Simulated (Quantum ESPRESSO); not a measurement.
**Mn3PdN: which magnetic order is lowest**

Wanted: the moments of Mn3PdN and the energy of each order that was tried.

Main program and level: Quantum ESPRESSO 7.5; PBE; plane waves with GBRV 1.5 PBE potentials, no spin-orbit coupling.

## (1) The structure

Symmetry: Pm-3m, No. 221, cubic system. Conventional cell: a = 3.979 Å, b = 3.979 Å, c = 3.979 Å, α = 90.00°, β = 90.00°, γ = 90.00°. Mn has 2 N at 1.99 Å nearest. Nearest to Pd lie 12 Mn at 2.81 Å. N has 6 Mn at 1.99 Å nearest. Farther neighbours and most contacts between anions are not listed.

The cell comes from the Crystallography Open Database.

## (2) Run 1 (ferro +++)

The signs are those of the starting moments on the seeded atoms, the atoms that are given a moment.

The input, pw.in:

```
&CONTROL
  calculation = 'scf'
  prefix = 'pwscf'
  outdir = './tmp'
  pseudo_dir = './pseudo'
  disk_io = 'nowf'
/
&SYSTEM
  ibrav = 0
  celldm(1) = 8
  nat = 5
  ntyp = 3
  ecutwfc = 40
  ecutrho = 280
  nbnd = 49
  occupations = 'smearing'
  smearing = 'fd'
  degauss = 0.00999582
  nspin = 2
  starting_magnetization(1) = 0.2333
  starting_magnetization(2) = 0
  starting_magnetization(3) = 0
/
&ELECTRONS
  conv_thr = 1d-08
  electron_maxstep = 150
  mixing_beta = 0.3
/
ATOMIC_SPECIES
Mn     54.9380 mn_pbe_v1.5.uspp.F.UPF
Pd    106.4200 pd_pbe_v1.4.uspp.F.UPF
N      14.0070 n_pbe_v1.2.uspp.F.UPF
CELL_PARAMETERS alat
   0.9399025312357    0.0000000000000    0.0000000000000
   0.0000000000000    0.9399025312357    0.0000000000000
   0.0000000000000    0.0000000000000    0.9399025312357
ATOMIC_POSITIONS crystal
Mn      0.0000000000    0.5000000000    0.5000000000
Mn      0.5000000000    0.0000000000    0.5000000000
Mn      0.5000000000    0.5000000000    0.0000000000
Pd      0.0000000000    0.0000000000    0.0000000000
N       0.5000000000    0.5000000000    0.5000000000
K_POINTS automatic
8 8 8 0 0 0
```

Run with:

```bash
> OMP_NUM_THREADS=1 mpirun -n 2 pw.x -nk 2 -in pw.in > pw.out
```

Output:

```text
Program PWSCF v.7.5 starts

     Message from routine setup:
     using ibrav=0 with symmetry is DISCOURAGED, use correct ibrav instead

     K-points division:     npool     =       2
     Subspace diagonalization in iterative solution of the eigenvalue problem:

     G-vector sticks info
     --------------------
     sticks:   dense  smooth     PW     G-vecs:    dense   smooth      PW
     Sum        1257     725    221                33401    14531    2517

     Using Slab Decomposition

     bravais-lattice index     =            0
     lattice parameter (alat)  =       8.0000  a.u.
     unit-cell volume          =     425.1267 (a.u.)^3
     number of atoms/cell      =            5
     number of atomic types    =            3
     number of electrons       =        66.00
     number of Kohn-Sham states=           49
     kinetic-energy cutoff     =      40.0000  Ry
     charge density cutoff     =     280.0000  Ry
     scf convergence threshold =      1.0E-08
     mixing beta               =       0.3000
     number of iterations used =            8  plain     mixing
     Exchange-correlation= SLA  PW   PBE  PBE
                           (   1   4   3   4   0   0   0)

     celldm(1)=   8.000000  celldm(2)=   0.000000  celldm(3)=   0.000000
     celldm(4)=   0.000000  celldm(5)=   0.000000  celldm(6)=   0.000000

     crystal axes: (cart. coord. in units of alat)
               a(1) = (   0.939903   0.000000   0.000000 )
               a(2) = (   0.000000   0.939903   0.000000 )
               a(3) = (   0.000000   0.000000   0.939903 )

     reciprocal axes: (cart. coord. in units 2 pi/alat)
               b(1) = (  1.063940  0.000000  0.000000 )
               b(2) = (  0.000000  1.063940  0.000000 )
               b(3) = (  0.000000  0.000000  1.063940 )

     PseudoPot. # 1 for Mn read from file:
     mn_pbe_v1.5.uspp.F.UPF
     Pseudo is Ultrasoft + core correction, Zval = 15.0
     Generated by new atomic code, or converted to UPF format
     Using radial grid of  859 points,  6 beta functions with:
                l(1) =   0
                l(2) =   0
                l(3) =   1
                l(4) =   1
                l(5) =   2
                l(6) =   2
     Q(r) pseudized with  8 coefficients,  rinner =    0.950   0.950   0.950
                                                       0.950   0.950

     PseudoPot. # 2 for Pd read from file:
     pd_pbe_v1.4.uspp.F.UPF
     Pseudo is Ultrasoft + core correction, Zval = 16.0
     Generated by new atomic code, or converted to UPF format
     Using radial grid of  887 points,  6 beta functions with:
                l(1) =   0
                l(2) =   0
                l(3) =   1
                l(4) =   1
                l(5) =   2
                l(6) =   2
     Q(r) pseudized with  8 coefficients,  rinner =    1.130   1.130   1.130
                                                       1.130   1.130

     PseudoPot. # 3 for N  read from file:
     n_pbe_v1.2.uspp.F.UPF
     Pseudo is Ultrasoft + core correction, Zval =  5.0
     Generated by new atomic code, or converted to UPF format
     Using radial grid of  729 points,  4 beta functions with:
                l(1) =   0
                l(2) =   0
                l(3) =   1
                l(4) =   1
     Q(r) pseudized with  8 coefficients,  rinner =    0.900   0.900   0.900

     atomic species   valence    mass     pseudopotential
     Mn               15.00    54.93800     Mn( 1.00)
     Pd               16.00   106.42000     Pd( 1.00)
     N                 5.00    14.00700     N ( 1.00)

     Starting magnetic structure
     atomic species   magnetization
     Mn              0.233
     Pd              0.000
     N               0.000

     48 Sym. Ops., with inversion, found

   Cartesian axes

     site n.     atom                  positions (alat units)
         1        Mn     tau(   1) = (   0.0000000   0.4699513   0.4699513  )
         2        Mn     tau(   2) = (   0.4699513   0.0000000   0.4699513  )
         3        Mn     tau(   3) = (   0.4699513   0.4699513   0.0000000  )
         4        Pd     tau(   4) = (   0.0000000   0.0000000   0.0000000  )
         5        N      tau(   5) = (   0.4699513   0.4699513   0.4699513  )

     number of k points=    35  Fermi-Dirac smearing, width (Ry)=  0.0100
                       cart. coord. in units 2pi/alat
        k(    1) = (   0.0000000   0.0000000   0.0000000), wk =   0.0019531
        k(    2) = (   0.0000000   0.0000000   0.1329925), wk =   0.0117188
        k(    3) = (   0.0000000   0.0000000   0.2659850), wk =   0.0117188
        k(    4) = (   0.0000000   0.0000000   0.3989775), wk =   0.0117188
        k(    5) = (   0.0000000   0.0000000  -0.5319701), wk =   0.0058594
        [... 30 further k-points ...]

     Dense  grid:    33401 G-vectors     FFT dimensions: (  45,  45,  45)

     Smooth grid:    14531 G-vectors     FFT dimensions: (  32,  32,  32)

     Check: negative core charge=   -0.000049
     Generating pointlists ...
     new r_m :   0.1939 (alat units)  1.5508 (a.u.) for type    1
     new r_m :   0.2742 (alat units)  2.1932 (a.u.) for type    2
     new r_m :   0.1939 (alat units)  1.5508 (a.u.) for type    3

     Initial potential from superposition of free atoms

     starting charge      63.9997, renormalised to      66.0000

     negative rho (up, down):  3.987E-02 3.994E-02
     Starting wfcs are   55 randomized atomic wfcs

     Self-consistent Calculation

     iteration #  1     ecut=    40.00 Ry     beta= 0.30
     Davidson diagonalization with overlap
     ethr =  1.00E-02,  avg # of iterations =  2.9

     negative rho (up, down):  3.904E-02 3.916E-02

     total energy              =    -850.61427319 Ry
     estimated scf accuracy    <       7.54153764 Ry

     total magnetization       =     7.59 Bohr mag/cell
     absolute magnetization    =     7.76 Bohr mag/cell

     iteration #  2     ecut=    40.00 Ry     beta= 0.30
     Davidson diagonalization with overlap
     ethr =  1.00E-02,  avg # of iterations =  2.0

     negative rho (up, down):  3.985E-02 4.002E-02

     total energy              =    -852.15732574 Ry
     estimated scf accuracy    <       2.79247499 Ry

     total magnetization       =     8.41 Bohr mag/cell
     absolute magnetization    =     8.99 Bohr mag/cell

     iteration #  3     ecut=    40.00 Ry     beta= 0.30
     Davidson diagonalization with overlap
     ethr =  4.23E-03,  avg # of iterations =  1.6

     negative rho (up, down):  3.996E-02 3.998E-02

     total energy              =    -852.52366524 Ry
     estimated scf accuracy    <       0.10326046 Ry

     total magnetization       =     9.67 Bohr mag/cell
     absolute magnetization    =     9.99 Bohr mag/cell

     [... further iterations left out ...]

     iteration # 11     ecut=    40.00 Ry     beta= 0.30
     Davidson diagonalization with overlap
     ethr =  1.04E-07,  avg # of iterations =  2.0

     negative rho (up, down):  4.074E-02 4.008E-02

     total energy              =    -852.55989316 Ry
     estimated scf accuracy    <       0.00004563 Ry

     total magnetization       =     9.93 Bohr mag/cell
     absolute magnetization    =    10.48 Bohr mag/cell

     iteration # 12     ecut=    40.00 Ry     beta= 0.30
     Davidson diagonalization with overlap
     ethr =  6.91E-08,  avg # of iterations =  1.2

     negative rho (up, down):  4.074E-02 4.008E-02

     total energy              =    -852.55989869 Ry
     estimated scf accuracy    <       0.00000025 Ry

     total magnetization       =     9.94 Bohr mag/cell
     absolute magnetization    =    10.48 Bohr mag/cell

     iteration # 13     ecut=    40.00 Ry     beta= 0.30
     Davidson diagonalization with overlap
     ethr =  3.78E-10,  avg # of iterations =  2.0

     negative rho (up, down):  4.074E-02 4.008E-02

     total energy              =    -852.55989883 Ry
     estimated scf accuracy    <       0.00000006 Ry

     total magnetization       =     9.94 Bohr mag/cell
     absolute magnetization    =    10.48 Bohr mag/cell

     iteration # 14     ecut=    40.00 Ry     beta= 0.30
     Davidson diagonalization with overlap
     ethr =  8.87E-11,  avg # of iterations =  2.0

     negative rho (up, down):  4.074E-02 4.008E-02

     Magnetic moment per site  (integrated on atomic sphere of radius R)
     atom   1 (R=0.194)  charge= 12.0931  magn=  2.8386
     atom   2 (R=0.194)  charge= 12.0931  magn=  2.8386
     atom   3 (R=0.194)  charge= 12.0931  magn=  2.8386
     atom   4 (R=0.274)  charge= 14.6194  magn=  0.3783
     atom   5 (R=0.194)  charge=  4.3713  magn= -0.1015

     End of self-consistent calculation

     [... lines left out ...]
     the Fermi energy is    15.7428 ev

!    total energy              =    -852.55989890 Ry
     estimated scf accuracy    <          4.5E-09 Ry
     smearing contrib. (-TS)   =      -0.01785387 Ry
     internal energy E=F+TS    =    -852.54204503 Ry

     The total energy is F=E-TS. E is the sum of the following terms:
     one-electron contribution =    -348.30626764 Ry
     hartree contribution      =     212.09846937 Ry
     xc contribution           =    -116.64829449 Ry
     ewald contribution        =    -599.68595226 Ry

     total magnetization       =     9.94 Bohr mag/cell
     absolute magnetization    =    10.49 Bohr mag/cell

     convergence has been achieved in  14 iterations

=------------------------------------------------------------------------------=
   JOB DONE.
=------------------------------------------------------------------------------=
```

Wall time 51 s (2 MPI ranks of Arm Neoverse V2, shared host); peak memory 0.32 GiB.

Spin moment in the atom's sphere by atom:

| atom | spin moment in the atom's sphere (μB) |
| --- | --- |
| Mn1 | 2.84 |
| Mn2 | 2.84 |
| Mn3 | 2.84 |
| Pd4 | 0.38 |
| N5 | -0.10 |

This step gave:

| Property | Result |
| --- | --- |
| smearing term TS | 0.2429 eV |
| magnetization | 9.939 μB |
| absolute magnetization | 10.48 μB |
| final state | ferromagnetic |

## (3) Run 2 (ferri ++−)

pw.in: that of step 2 with these lines changed.

```diff
@@ -11,6 +11,6 @@
   nat = 5
-  ntyp = 3
+  ntyp = 4
   ecutwfc = 40
   ecutrho = 280
-  nbnd = 49
+  nbnd = 45
   occupations = 'smearing'
@@ -20,4 +20,5 @@
   starting_magnetization(1) = 0.2333
-  starting_magnetization(2) = 0
+  starting_magnetization(2) = -0.2333
   starting_magnetization(3) = 0
+  starting_magnetization(4) = 0
 /
@@ -29,3 +30,4 @@
 ATOMIC_SPECIES
-Mn     54.9380 mn_pbe_v1.5.uspp.F.UPF
+Mn1    54.9380 mn_pbe_v1.5.uspp.F.UPF
+Mn2    54.9380 mn_pbe_v1.5.uspp.F.UPF
 Pd    106.4200 pd_pbe_v1.4.uspp.F.UPF
@@ -37,5 +39,5 @@
 ATOMIC_POSITIONS crystal
-Mn      0.0000000000    0.5000000000    0.5000000000
-Mn      0.5000000000    0.0000000000    0.5000000000
-Mn      0.5000000000    0.5000000000    0.0000000000
+Mn1     0.0000000000    0.5000000000    0.5000000000
+Mn1     0.5000000000    0.0000000000    0.5000000000
+Mn2     0.5000000000    0.5000000000    0.0000000000
 Pd      0.0000000000    0.0000000000    0.0000000000
```

Output:

```text
[banner, memory and clock lines left out]
Program PWSCF v.7.5 starts

     Message from routine setup:
     using ibrav=0 with symmetry is DISCOURAGED, use correct ibrav instead

     bravais-lattice index     =            0
     lattice parameter (alat)  =       8.0000  a.u.
     unit-cell volume          =     425.1267 (a.u.)^3
     number of atoms/cell      =            5
     number of atomic types    =            4
     number of electrons       =        66.00
     number of Kohn-Sham states=           45
     kinetic-energy cutoff     =      40.0000  Ry
     charge density cutoff     =     280.0000  Ry
     scf convergence threshold =      1.0E-08
     mixing beta               =       0.3000
     number of iterations used =            8  plain     mixing
     Exchange-correlation= SLA  PW   PBE  PBE
                           (   1   4   3   4   0   0   0)

     celldm(1)=   8.000000  celldm(2)=   0.000000  celldm(3)=   0.000000
     celldm(4)=   0.000000  celldm(5)=   0.000000  celldm(6)=   0.000000

     crystal axes: (cart. coord. in units of alat)
               a(1) = (   0.939903   0.000000   0.000000 )
               a(2) = (   0.000000   0.939903   0.000000 )
               a(3) = (   0.000000   0.000000   0.939903 )

     reciprocal axes: (cart. coord. in units 2 pi/alat)
               b(1) = (  1.063940  0.000000  0.000000 )
               b(2) = (  0.000000  1.063940  0.000000 )
               b(3) = (  0.000000  0.000000  1.063940 )

     PseudoPot. # 1 for Mn read from file:
     mn_pbe_v1.5.uspp.F.UPF
     Pseudo is Ultrasoft + core correction, Zval = 15.0

     PseudoPot. # 2 for Mn read from file:
     mn_pbe_v1.5.uspp.F.UPF
     Pseudo is Ultrasoft + core correction, Zval = 15.0

     PseudoPot. # 3 for Pd read from file:
     pd_pbe_v1.4.uspp.F.UPF
     Pseudo is Ultrasoft + core correction, Zval = 16.0

     PseudoPot. # 4 for N  read from file:
     n_pbe_v1.2.uspp.F.UPF
     Pseudo is Ultrasoft + core correction, Zval =  5.0

     atomic species   valence    mass     pseudopotential
     Mn1              15.00    54.93800     Mn( 1.00)
     Mn2              15.00    54.93800     Mn( 1.00)
     Pd               16.00   106.42000     Pd( 1.00)
     N                 5.00    14.00700     N ( 1.00)

     Starting magnetic structure
     atomic species   magnetization
     Mn1             0.233
     Mn2            -0.233
     Pd              0.000
     N               0.000

     16 Sym. Ops., with inversion, found

   Cartesian axes

     site n.     atom                  positions (alat units)
         1        Mn1    tau(   1) = (   0.0000000   0.4699513   0.4699513  )
         2        Mn1    tau(   2) = (   0.4699513   0.0000000   0.4699513  )
         3        Mn2    tau(   3) = (   0.4699513   0.4699513   0.0000000  )
         4        Pd     tau(   4) = (   0.0000000   0.0000000   0.0000000  )
         5        N      tau(   5) = (   0.4699513   0.4699513   0.4699513  )

     number of k points=    75  Fermi-Dirac smearing, width (Ry)=  0.0100
                       cart. coord. in units 2pi/alat
        k(    1) = (   0.0000000   0.0000000   0.0000000), wk =   0.0019531
        k(    2) = (   0.0000000   0.0000000   0.1329925), wk =   0.0039062
        k(    3) = (   0.0000000   0.0000000   0.2659850), wk =   0.0039062
        k(    4) = (   0.0000000   0.0000000   0.3989775), wk =   0.0039062
        k(    5) = (   0.0000000   0.0000000  -0.5319701), wk =   0.0019531
        [... 70 further k-points ...]

     Dense  grid:    33401 G-vectors     FFT dimensions: (  45,  45,  45)

     Smooth grid:    14531 G-vectors     FFT dimensions: (  32,  32,  32)

     Check: negative core charge=   -0.000049
     Generating pointlists ...
     new r_m :   0.1939 (alat units)  1.5508 (a.u.) for type    1
     new r_m :   0.1939 (alat units)  1.5508 (a.u.) for type    2
     new r_m :   0.2742 (alat units)  2.1932 (a.u.) for type    3
     new r_m :   0.1939 (alat units)  1.5508 (a.u.) for type    4

     Initial potential from superposition of free atoms

     starting charge      63.9997, renormalised to      66.0000

     negative rho (up, down):  3.989E-02 3.992E-02
     Starting wfcs are   55 randomized atomic wfcs

     Self-consistent Calculation

     iteration #  1     ecut=    40.00 Ry     beta= 0.30
     Davidson diagonalization with overlap
     ethr =  1.00E-02,  avg # of iterations =  2.0

     negative rho (up, down):  3.913E-02 3.916E-02

     total energy              =    -850.78537991 Ry
     estimated scf accuracy    <       7.30998563 Ry

     total magnetization       =     2.51 Bohr mag/cell
     absolute magnetization    =     8.30 Bohr mag/cell

     iteration #  2     ecut=    40.00 Ry     beta= 0.30
     Davidson diagonalization with overlap
     ethr =  1.00E-02,  avg # of iterations =  2.0

     negative rho (up, down):  3.990E-02 3.993E-02

     total energy              =    -852.11529399 Ry
     estimated scf accuracy    <       2.66405773 Ry

     total magnetization       =     2.75 Bohr mag/cell
     absolute magnetization    =     8.86 Bohr mag/cell

     [... further iterations left out ...]

     iteration # 15     ecut=    40.00 Ry     beta= 0.30
     Davidson diagonalization with overlap
     ethr =  8.70E-11,  avg # of iterations =  1.8

     negative rho (up, down):  4.046E-02 4.029E-02

     total energy              =    -852.58532120 Ry
     estimated scf accuracy    <       0.00000001 Ry

     total magnetization       =     3.24 Bohr mag/cell
     absolute magnetization    =    10.39 Bohr mag/cell

     iteration # 16     ecut=    40.00 Ry     beta= 0.30
     Davidson diagonalization with overlap
     ethr =  1.88E-11,  avg # of iterations =  1.9

     negative rho (up, down):  4.046E-02 4.029E-02

     Magnetic moment per site  (integrated on atomic sphere of radius R)
     atom   1 (R=0.194)  charge= 12.0906  magn=  2.8379
     atom   2 (R=0.194)  charge= 12.0906  magn=  2.8379
     atom   3 (R=0.194)  charge= 12.0745  magn= -2.9107
     atom   4 (R=0.274)  charge= 14.6247  magn=  0.1042
     atom   5 (R=0.194)  charge=  4.3871  magn= -0.0141

     End of self-consistent calculation

     Number of k-points >= 100: set verbosity='high' to print the bands.

     the Fermi energy is    16.0129 ev

!    total energy              =    -852.58532122 Ry
     estimated scf accuracy    <          4.3E-09 Ry
     smearing contrib. (-TS)   =      -0.01571318 Ry
     internal energy E=F+TS    =    -852.56960805 Ry

     The total energy is F=E-TS. E is the sum of the following terms:
     one-electron contribution =    -348.22428272 Ry
     hartree contribution      =     211.98955317 Ry
     xc contribution           =    -116.64892624 Ry
     ewald contribution        =    -599.68595226 Ry

     total magnetization       =     3.24 Bohr mag/cell
     absolute magnetization    =    10.39 Bohr mag/cell

     convergence has been achieved in  16 iterations
```

Elapsed: 1.7 min, on 2 MPI ranks; peak memory 0.44 GiB; 3.5 min of CPU time.

Spin moment in the atom's sphere by atom:

| atom | spin moment in the atom's sphere (μB) |
| --- | --- |
| Mn1 | 2.84 |
| Mn2 | 2.84 |
| Mn3 | -2.91 |
| Pd4 | 0.10 |
| N5 | -0.01 |

This step gave:

```
smearing term TS       : 0.2138 eV
magnetization          : 3.243 μB
absolute magnetization : 10.39 μB
final state            : ferrimagnetic
```

(Continued in part 2 of 2.)

[Logs and program files are shortened in this print: banners, set-up blocks, solver, clock and traceback lines can be left out without a mark of their own.]

[Logs are printed without paths, hosts, clocks, repeated set-up lines and the standing remarks that a program may print on its own settings, such as how far it seeks lower states.]

[Hosts, paths, dates, database ids (printed as entryN), source tags and the programs' standing remarks are cut or masked in the printed files.]

[Where a cell is said to come from a database of computed structures, the database is the Materials Project.]
